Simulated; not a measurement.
# One crystal, many levels of theory: HfSiO4 (Hafnon), part 3 of 3

What gap does each level of theory give for HfSiO4 (Hafnon), and in what time?

Density functionals, hybrids and G0W0, plane waves, PAW. Known limits of the many-body steps: finite bands, screening cutoff and k mesh; no spin-orbit coupling in G0W0.

So far. Step 10 (G0W0@HSE06, 4×4×4 mesh, 328 empty bands, screening to …): Over all 13 irreducible mesh points the G0W0 gap is 8.250 eV, from k = Γ to k = (0.000, 0.000, -0.500). The HSE06 gap of this run on the mesh is 7.285 eV. Other states bound it: the two that bound the G0W0 gap lie 7.292 eV apart in HSE06, so state for state the correction is 8.250 − 7.292 = +0.958 eV, while gap against gap it is 8.250 − 7.285 = +0.965 eV.

In doubt: masses and optical values from hybrid runs of this build are listed as unsure (steps 10, 11), which bears on the screening that GW takes from such a start.

### 12. The ladder

Each gap is the least one over the points named; times are wall times on shared hosts, not benchmarks. A G0W0 time includes the run's own self-consistent start. Runs with listed points see these and the mesh alone, so an edge that moves elsewhere is missed. Rows marked * are further runs, not shown as steps, whose inputs differ from the G0W0 step on the same start in the columns given; solver thresholds can differ too.

```csv
level,mesh,"files, cutoff","bands summed, screening",points,gap (eV),valence top,conduction bottom,least direct gap (eV),time
LDA,6×6×6,"soft_1 PAW, 420 eV",-,mesh and listed points,5.267,"(0.046, 0.046, -0.046)","(0.200, 0.300, 0.200)",5.640,8.6 s
PBE,6×6×6,"soft_1 PAW, 420 eV",-,mesh and path,5.453,"(0.046, 0.046, -0.046)","(0.200, 0.300, 0.200)",5.818,8.8 s
PBE+SOC,6×6×6,"soft_1 PAW, 420 eV",-,mesh and listed points,5.447,"(0.046, 0.046, -0.046)","(0.200, 0.300, 0.200)",5.811,16 s
r2SCAN,6×6×6,"soft_1 PAW, 500 eV",-,mesh and listed points,6.022,"(0.046, 0.046, -0.046)","(0.200, 0.300, 0.200)",6.391,7.1 s
HSE06,4×4×4,"soft_1 PAW, 420 eV",-,mesh and listed points,7.273,"(0.046, 0.046, -0.046)","(0.200, 0.300, 0.200)",7.673,31 s
PBE0,4×4×4,"soft_1 PAW, 420 eV",-,mesh and listed points,8.048,"(0.046, 0.046, -0.046)","(0.200, 0.300, 0.200)",8.450,45 s
DDH-PBE0,4×4×4,"soft_1 PAW, 420 eV",-,mesh and listed points,8.093,"(0.046, 0.046, -0.046)","(0.200, 0.300, 0.200)",8.496,70 s
G0W0@PBE*,4×4×4,"soft_1 PAW, 420 eV","170, 54 eV",12 of 13 irreducible mesh points,7.614,Γ,"(0.000, 0.000, -0.500)",7.980,14 s
G0W0@PBE*,4×4×4,"soft_1 PAW, 420 eV","382, 108 eV",12 of 13 irreducible mesh points,7.472,Γ,"(0.000, 0.000, -0.500)",7.966,27 s
G0W0@PBE,4×4×4,"soft_1 PAW, 420 eV","760, 180 eV",12 of 13 irreducible mesh points,7.555,Γ,"(0.000, 0.000, -0.500)",8.033,50 s
G0W0@PBE*,2×2×2,"soft_1 PAW, 420 eV","382, 108 eV",all 4 irreducible mesh points,7.467,Γ,"(0.000, 0.000, -0.500)",7.961,10 s
G0W0@HSE06,4×4×4,"soft_1 PAW, 420 eV","382, 108 eV",all 13 irreducible mesh points,8.250,Γ,"(0.000, 0.000, -0.500)",8.741,55 s
G0W0@PBE0,4×4×4,"soft_1 PAW, 420 eV","382, 108 eV",all 13 irreducible mesh points,8.472,Γ,"(0.000, 0.000, -0.500)",8.964,69 s
```

### 13. What came out

```yaml
lda_over_mesh_and_listed_points: 5.267 eV
pbe_over_mesh_and_path: 5.453 eV
pbe_soc_over_mesh_and_listed_points: 5.447 eV
r2scan_over_mesh_and_listed_points: 6.022 eV
hse06_over_mesh_and_listed_points: 7.273 eV
pbe0_over_mesh_and_listed_points: 8.048 eV
ddh_pbe0_over_mesh_and_listed_points: 8.093 eV
g0w0_pbe_760_bands_4x4x4_over_12_of_13_irreducible_mesh_points: 7.555 eV
g0w0_hse06_over_all_13_irreducible_mesh_points: 8.250 eV
g0w0_pbe0_over_all_13_irreducible_mesh_points: 8.472 eV
known_limits: finite bands, screening cutoff and k mesh; no spin-orbit coupling in G0W0
```

What this shows: The rows run from 5.267 eV (LDA) to 8.472 eV (G0W0@PBE0). They differ in mesh, plane-wave cutoff, bands and screening cutoff of G0W0 and the points over which the gap was sought as well as in level, so only pairs that share these are like for like. PBE against LDA: 5.453 − 5.267 = +0.186 eV, with the same mesh, files and cutoff, and both edges at the same k points. PBE+SOC against PBE: 5.447 − 5.453 = −0.006 eV, with the same mesh, set of files (read in its fully relativistic form for the spin-orbit run) and cutoff, and both edges at the same k points. The spin-orbit run sees mesh and listed points alone, so its gap is an upper bound: the coupling can move an edge off these points, and the change over the zone, its sign included where it is small, is not known. PBE0 against HSE06: 8.048 − 7.273 = +0.775 eV, with the same mesh, files and cutoff, and both edges at the same k points. DDH-PBE0 against PBE0: 8.093 − 8.048 = +0.045 eV, with the same mesh, files and cutoff, and both edges at the same k points. G0W0@HSE06 against G0W0@PBE with 382 bands: 8.250 − 7.472 = +0.778 eV, with the same mesh, files and cutoffs, and both edges at the same k points. G0W0@PBE0 against G0W0@HSE06 with 382 bands: 8.472 − 8.250 = +0.222 eV, with the same mesh, files and cutoffs, and both edges at the same k points. The dielectric-dependent hybrid took 0.254 of exact exchange, against 0.25 in PBE0. G0W0@PBE (760 bands, 4×4×4) moves the gap of its own start on the mesh by 7.555 − 5.472 = +2.083 eV, between the same two levels. Over mesh and path, PBE puts the valence top at k = (0.046, 0.046, -0.046) and conduction bottom at k = (0.200, 0.300, 0.200), where no G0W0 correction was computed. The G0W0 gap over the whole zone is therefore not known from this run; at its settings it can only be equal to or under the 7.555 eV found, and no correction is carried over from another point. For the start itself the gap is 5.453 eV over mesh and path and 5.472 eV on the mesh of the G0W0 run, in runs that differ in mesh (6×6×6 and 4×4×4). G0W0@HSE06 moves the gap of its own start on the mesh by 8.250 − 7.285 = +0.965 eV, with other states at the edges (they lie 7.292 eV apart at the start). Over mesh and listed points, HSE06 puts the valence top at k = (0.046, 0.046, -0.046) and conduction bottom at k = (0.200, 0.300, 0.200), where no G0W0 correction was computed. The G0W0 gap over the whole zone is therefore not known from this run; at its settings it can only be equal to or under the 8.250 eV found, and no correction is carried over from another point. For the start itself the gap is 7.273 eV over mesh and listed points and 7.285 eV on the mesh of the G0W0 run. G0W0@PBE0 moves the gap of its own start on the mesh by 8.472 − 8.061 = +0.411 eV, with other states at the edges (they lie 8.065 eV apart at the start). Over mesh and listed points, PBE0 puts the valence top at k = (0.046, 0.046, -0.046) and conduction bottom at k = (0.200, 0.300, 0.200), where no G0W0 correction was computed. The G0W0 gap over the whole zone is therefore not known from this run; at its settings it can only be equal to or under the 8.472 eV found, and no correction is carried over from another point. For the start itself the gap is 8.048 eV over mesh and listed points and 8.061 eV on the mesh of the G0W0 run. What spin-orbit coupling does to the G0W0 levels was not computed, so no sum with the G0W0 gap is formed. For G0W0@PBE: from 170 bands and 54 eV to 760 bands and 180 eV the gap moves by 7.555 − 7.614 = −0.059 eV (rung by rung 7.614, 7.472, 7.555 eV); bands and screening cutoff rise together, so their parts are not told apart. The gap turns back along the series (7.614, 7.472, 7.555 eV), so no line is drawn and the limit is not known. The other G0W0 rows are shown at one basis each (382 bands), so their distance from the limit is not known here. With the 2×2×2 mesh in place of the 4×4×4 mesh and all else as in the G0W0@PBE row with 382 bands, the gap differs by 7.467 − 7.472 = −0.005 eV, and that of the start by 5.466 − 5.472 = −0.006 eV. The G0W0 runs are scalar-relativistic. G0W0@PBE runs of this series with other atomic data on the same mesh, not shown as steps, give 7.468 eV (hard PAW, 930 eV, 382 bands, screening to 108 eV; the table's row with the same empty bands and screening cutoff has 7.472 eV); where bands and cutoffs differ too, the part of the files is not isolated.

Wall times in the study that this comes from, which may hold more runs than are used here (HfSiO4, 12 atoms), all on 1 × NVIDIA H100 80GB HBM3 (shared by up to 3 runs) with 4 threads of AMD EPYC 7R13 (Zen 3), shared host:

| run | level | k-mesh | cutoff | empty bands | screening cutoff | frequencies | runs | wall time |
| --- | --- | --- | --- | --- | --- | --- | --- | --- |
| SCF and bands | PBE | 6×6×6 | 420 eV | – | – | – | 1 | 8.8 s |
| G0W0 | PBE | 2×2×2 to 4×4×4 | 420 eV to 1240 eV | 116 to 706 | 54 eV to 180 eV | contour deformation; plasmon pole | 7 | 10 to 50 s each |
| SCF and bands | HSE06 | 4×4×4 | 420 eV | – | – | – | 1 | 31 s |
| SCF and bands | r2SCAN | 6×6×6 | 500 eV | – | – | – | 1 | 7.1 s |
| SCF and bands | PBE, spin-orbit | 6×6×6 | 420 eV | – | – | – | 1 | 16 s |
| G0W0 | HSE06 | 4×4×4 | 420 eV | 328 | 108 eV | contour deformation | 1 | 55 s |
| SCF and optical response | PBE | 6×6×6 | 420 eV | – | – | – | 1 | 29 s |
| dielectric response | PBE | 6×6×6 | 420 eV | – | – | – | 1 | 51 s |
| G0W0 | r2SCANh | 4×4×4 | 500 eV | 292 | 100 eV | contour deformation | 1 | 64 s |
| G0W0 (altered settings) | PBE | 1×1×1 | 420 eV | 135 | 60 eV | contour deformation | 1 | 9.1 s |
| SCF and bands | PBE0 | 4×4×4 | 420 eV | – | – | – | 1 | 45 s |
| SCF and bands | LDA | 6×6×6 | 420 eV | – | – | – | 1 | 8.6 s |
| G0W0 | PBE0 | 4×4×4 | 420 eV | 328 | 108 eV | contour deformation | 1 | 69 s |
| SCF and bands | dielectric-dependent PBE0 | 4×4×4 | 420 eV | – | – | – | 1 | 70 s |

[Paths, hosts, dates, memory and timing lines, banners, echoed tables and standing remarks are left out of the program output.]

[Logs are printed without paths, hosts, clocks, repeated set-up lines and the standing remarks that a program may print on its own settings, such as how far it seeks lower states.]

[Runs of the session that timed out or met a known fault of the program may be left out.]

[Cells called generated may have been cut or substituted from an entry of the Crystallography Open Database or the Materials Project.]

[Hosts, paths, dates, database ids (printed as entryN), source tags and the programs' standing remarks are cut or masked in the printed files.]

[Where an RPA ε∞ is given, it is that of the G0W0 mesh and is not shown converged in it. Names of k-points follow the symmetry that the program found, which can be lower than the space group named. Band edges on a path are those of the sampled points; other points can move an edge, and change direct to indirect where valleys lie close.]

[Hybrid gaps are those of their k-mesh and are not shown converged in it.]
